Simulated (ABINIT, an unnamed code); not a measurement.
# PbBrCl (P4/nmm): Bethe-Salpeter spectra with ABINIT, part 2 of 2

Wanted: excitons and ε₂ of PbBrCl (P4/nmm).

ABINIT 10.8.3 and the unnamed code; LDA and many-body steps on it, plane waves. Known limits of the many-body steps: not at the basis limit; exchange with frozen shells missing; no spin-orbit coupling; coarse k mesh; bindings not settled in the k mesh.

So far. Step 12 (Empty states on the mesh, 4×4×2 mesh, 46 bands): On this mesh the gap is 3.092 eV.

### 13. Denser, shifted k mesh (4×4×2)

This step: Bethe-Salpeter equation on LDA with a scissors shift, plane waves, norm-conserving pseudopotentials.

run.abi

```
acell 3*1.0 Angstrom
rprim 
  4.703055000000 0.000000000000 0.000000000000
  0.000000000000 4.703055000000 0.000000000000
  0.000000000000 0.000000000000 7.902407000000
ntypat 3
znucl 82 35 17
natom 6
typat 1 1 2 2 3 3
xred 
  0.500000000000 0.000000000000 0.766938000000
  0.000000000000 0.500000000000 0.233062000000
  0.000000000000 0.500000000000 0.635174000000
  0.500000000000 0.000000000000 0.364826000000
  0.000000000000 0.000000000000 0.000000000000
  0.500000000000 0.500000000000 0.000000000000
pp_dirpath "pseudos"
pseudos "Pb.upf, Br.upf, Cl.upf"
ecut 24
ngkpt 4 4 2
nshiftk 1
shiftk 0.11 0.21 0.31
kptopt 3
chksymbreak 0
istwfk *1
occopt 1
irdwfk 1
optdriver 99
bs_calctype 1
mbpt_sciss 1.075 eV
bs_loband 17
nband 35
bs_exchange_term 1
bs_coulomb_term 21
bs_coupling 0
bs_algorithm 2
bs_freq_mesh 0 10 0.1 eV
zcut 0.15 eV
ecuteps 3
ecutwfn 12
inclvkb 2
mdf_epsinf 6.1
irdden 1
bs_haydock_niter 300
bs_haydock_tol -0.02 0
indata_prefix "in"
outdata_prefix "out"
tmpdata_prefix "tmp"
```

Command:

```console
$ OMP_NUM_THREADS=1 mpirun -n 4 abinit run.abi > log
```

This step gave:

```
direct gap of the transition levels : 4.218 eV
transitions in the window           : 2688
Coulomb term of one mesh cell       : 0.3780 eV
```

The ε₂ has structure finer than the step of the table below, so its rows give means over 0.5 eV, whole bins alone (the curve runs from 0 to 10 eV). Peaks (eV: height): BSE 4.10: 16.0, 5.30: 11.4; no electron-hole interaction 4.80: 10.6, 6.10: 11.3; Kohn-Sham, no shift 3.70: 10.5, 5.00: 11.2.

Mean over the three Cartesian directions of q; broadening 0.15 eV; transition window only. Limits: finite bands, cutoff and mesh; exchange with frozen shells missing; no spin-orbit coupling; coarse k mesh; exciton not shown settled in the k mesh. Table of ε₂ by photon energy; means over each step:

```tsv
photon energy (eV)	BSE	no electron-hole interaction	Kohn-Sham, no shift
0.5	0.0283	0.0181	0.0368
1.0	0.0613	0.0384	0.0811
1.5	0.106	0.0637	0.146
2.0	0.174	0.0988	0.263
2.5	0.303	0.154	0.560
3.0	0.623	0.255	2.34
3.5	2.23	0.502	8.86
4.0	12.3	1.77	9.24
4.5	10.3	8.02	9.40
5.0	10.2	9.48	10.7
5.5	10.1	9.16	7.52
6.0	5.74	10.8	4.47
6.5	3.08	8.09	2.81
7.0	1.96	4.86	1.87
7.5	1.24	3.01	1.34
8.0	0.955	1.96	1.20
8.5	0.950	1.41	1.26
9.0	1.06	1.19	1.14
9.5	1.35	1.25	0.566
```

### 14. Two recursion steps

Changes to run.abi since step 13:

```diff
@@ -19,6 +19,6 @@
 ecut 24
-ngkpt 4 4 2
+ngkpt 2 2 1
 nshiftk 1
-shiftk 0.11 0.21 0.31
-kptopt 3
+shiftk 0 0 0
+kptopt 1
 chksymbreak 0
@@ -30,17 +30,15 @@
 mbpt_sciss 1.075 eV
-bs_loband 17
-nband 35
+bs_loband 19
+nband 34
 bs_exchange_term 1
-bs_coulomb_term 21
+bs_coulomb_term 11
 bs_coupling 0
 bs_algorithm 2
-bs_freq_mesh 0 10 0.1 eV
+bs_freq_mesh 0 8 0.05 eV
 zcut 0.15 eV
-ecuteps 3
+ecuteps 3.6
 ecutwfn 12
 inclvkb 2
-mdf_epsinf 6.1
-irdden 1
-bs_haydock_niter 300
-bs_haydock_tol -0.02 0
+irdscr 1
+bs_haydock_niter 2
 indata_prefix "in"
```

The run ended normally, though the input holds a fault or crude settings.

The fault put into this input: two recursion steps.

### 15. The runs together

```tsv
run	mesh	transitions	broadening (eV)	direct gap (eV)	lowest state (eV)	binding (eV)	mesh cell's term (eV)	tallest peak (eV)	height
excitons	2×2×1	384	0.15	4.817	4.108	0.709	0.779	4.70	25.6
triplet (no exchange term)	2×2×1	336	0.15	4.817	3.984	0.834	0.779	-	-
beyond Tamm-Dancoff	2×2×1	336	0.15	4.817	4.110	0.707	0.779	4.70	25.1
model screening	2×2×1	384	0.15	4.817	-	-	0.756	4.70	25.9
denser, shifted k mesh (4×4×2)	4×4×2	2688	0.15	4.218	-	-	0.378	4.10	16.0
denser, shifted k mesh (4×4×2)	4×4×2	2688	0.15	4.218	-	-	0.378	4.10	16.0
```

### 16. Summary of results

```yaml
excitons: lowest state 4.108 eV (not settled in the k mesh)
triplet_no_exchange_term: lowest state 3.984 eV (not settled in the k mesh)
beyond_tamm_dancoff: lowest state 4.110 eV (not settled in the k mesh)
model_screening: tallest peak 4.7 eV
denser_shifted_k_mesh_4x4x2: tallest peak 4.1 eV
denser_shifted_k_mesh_4x4x2: tallest peak 4.1 eV
```

In words: On the 2×2×1 mesh the lowest exciton lies at 4.108 eV, 0.709 eV below the direct gap; one cell of the mesh carries a screened Coulomb term of 0.78 eV by a cubic estimate, rough for this lattice, so this binding is not shown settled. That state is dark or weak; the first strong one lies at 4.130 eV. Bindings below are those of the lowest state. Triplet (no exchange term), against «excitons (2×2×1)»: the lowest state moves by −0.124 eV (keys changed: nband, bs_exchange_term and bs_freq_mesh). Triplets are dark. Beyond Tamm-Dancoff, against «excitons (2×2×1)»: the lowest state stays within 0.01 eV (keys changed: nband, bs_coupling and bs_freq_mesh). Model screening, against «excitons (2×2×1)»: the tallest peak stays (keys changed: bs_coulomb_term, bs_algorithm, irdscr, mdf_epsinf, irdden, bs_haydock_niter and bs_haydock_tol). Denser, shifted k mesh (4×4×2), against «model screening (2×2×1)»: the tallest peak goes from 4.70 eV to 4.10 eV (keys changed: ngkpt, shiftk, kptopt, nband, bs_freq_mesh, ecuteps and the band window). Denser, shifted k mesh (4×4×2), against «denser, shifted k mesh (4×4×2)»: the tallest peak stays. For «beyond Tamm-Dancoff» the program prints the energy to 0.01 eV alone, so further digits and smaller shifts mean nothing. A rigid shift treats all transitions alike. In the G0W0 table the openings from the upper filled bands to the empty bands at the same k run from +1.11 to +1.19 eV (median +1.16), where the shift is +1.07 eV, so peaks stand off by such differences. Lines within a few meV of each other can be one level split by numerical noise, or distinct levels. Screening is static and electronic alone, and only transitions inside the band window count. The 2×2×1 mesh is coarse for this cell, which bears on the long-range parts of exchange and screening. Where an edge is built on 6p states of lead, bismuth or thallium, scalar-relativistic gaps usually stand too wide, by a few tenths to over one eV. The norm-conserving file of at least one element keeps a d shell over frozen s and p shells of the same row. Exchange with those shells is missing from the self-energy, an error of 0.3 to 0.9 eV in cases checked, whose sign depends on which edge lies on those atoms. The many-body steps are scalar-relativistic: spin-orbit coupling is not in them.

[Paths, hosts, dates, memory and timing lines, banners, echoed tables and standing remarks are left out of the program output.]

[Logs are printed without paths, hosts, clocks, repeated set-up lines and the standing remarks that a program may print on its own settings, such as how far it seeks lower states.]

[Runs of the session that timed out or met a known fault of the program may be left out.]

[Hosts, paths, dates, database ids (printed as entryN), source tags and the programs' standing remarks are cut or masked in the printed files.]

[G0W0 gaps are taken among the corrected bands and points alone; a level outside them can change the order at an edge.]

[Where the unnamed code stands beside ABINIT at settings called matched, ABINIT's density can come from a denser mesh and the files from another edition; pairs whose starting gaps differed by over 0.03 eV were left out, so agreement reads better than it is.]
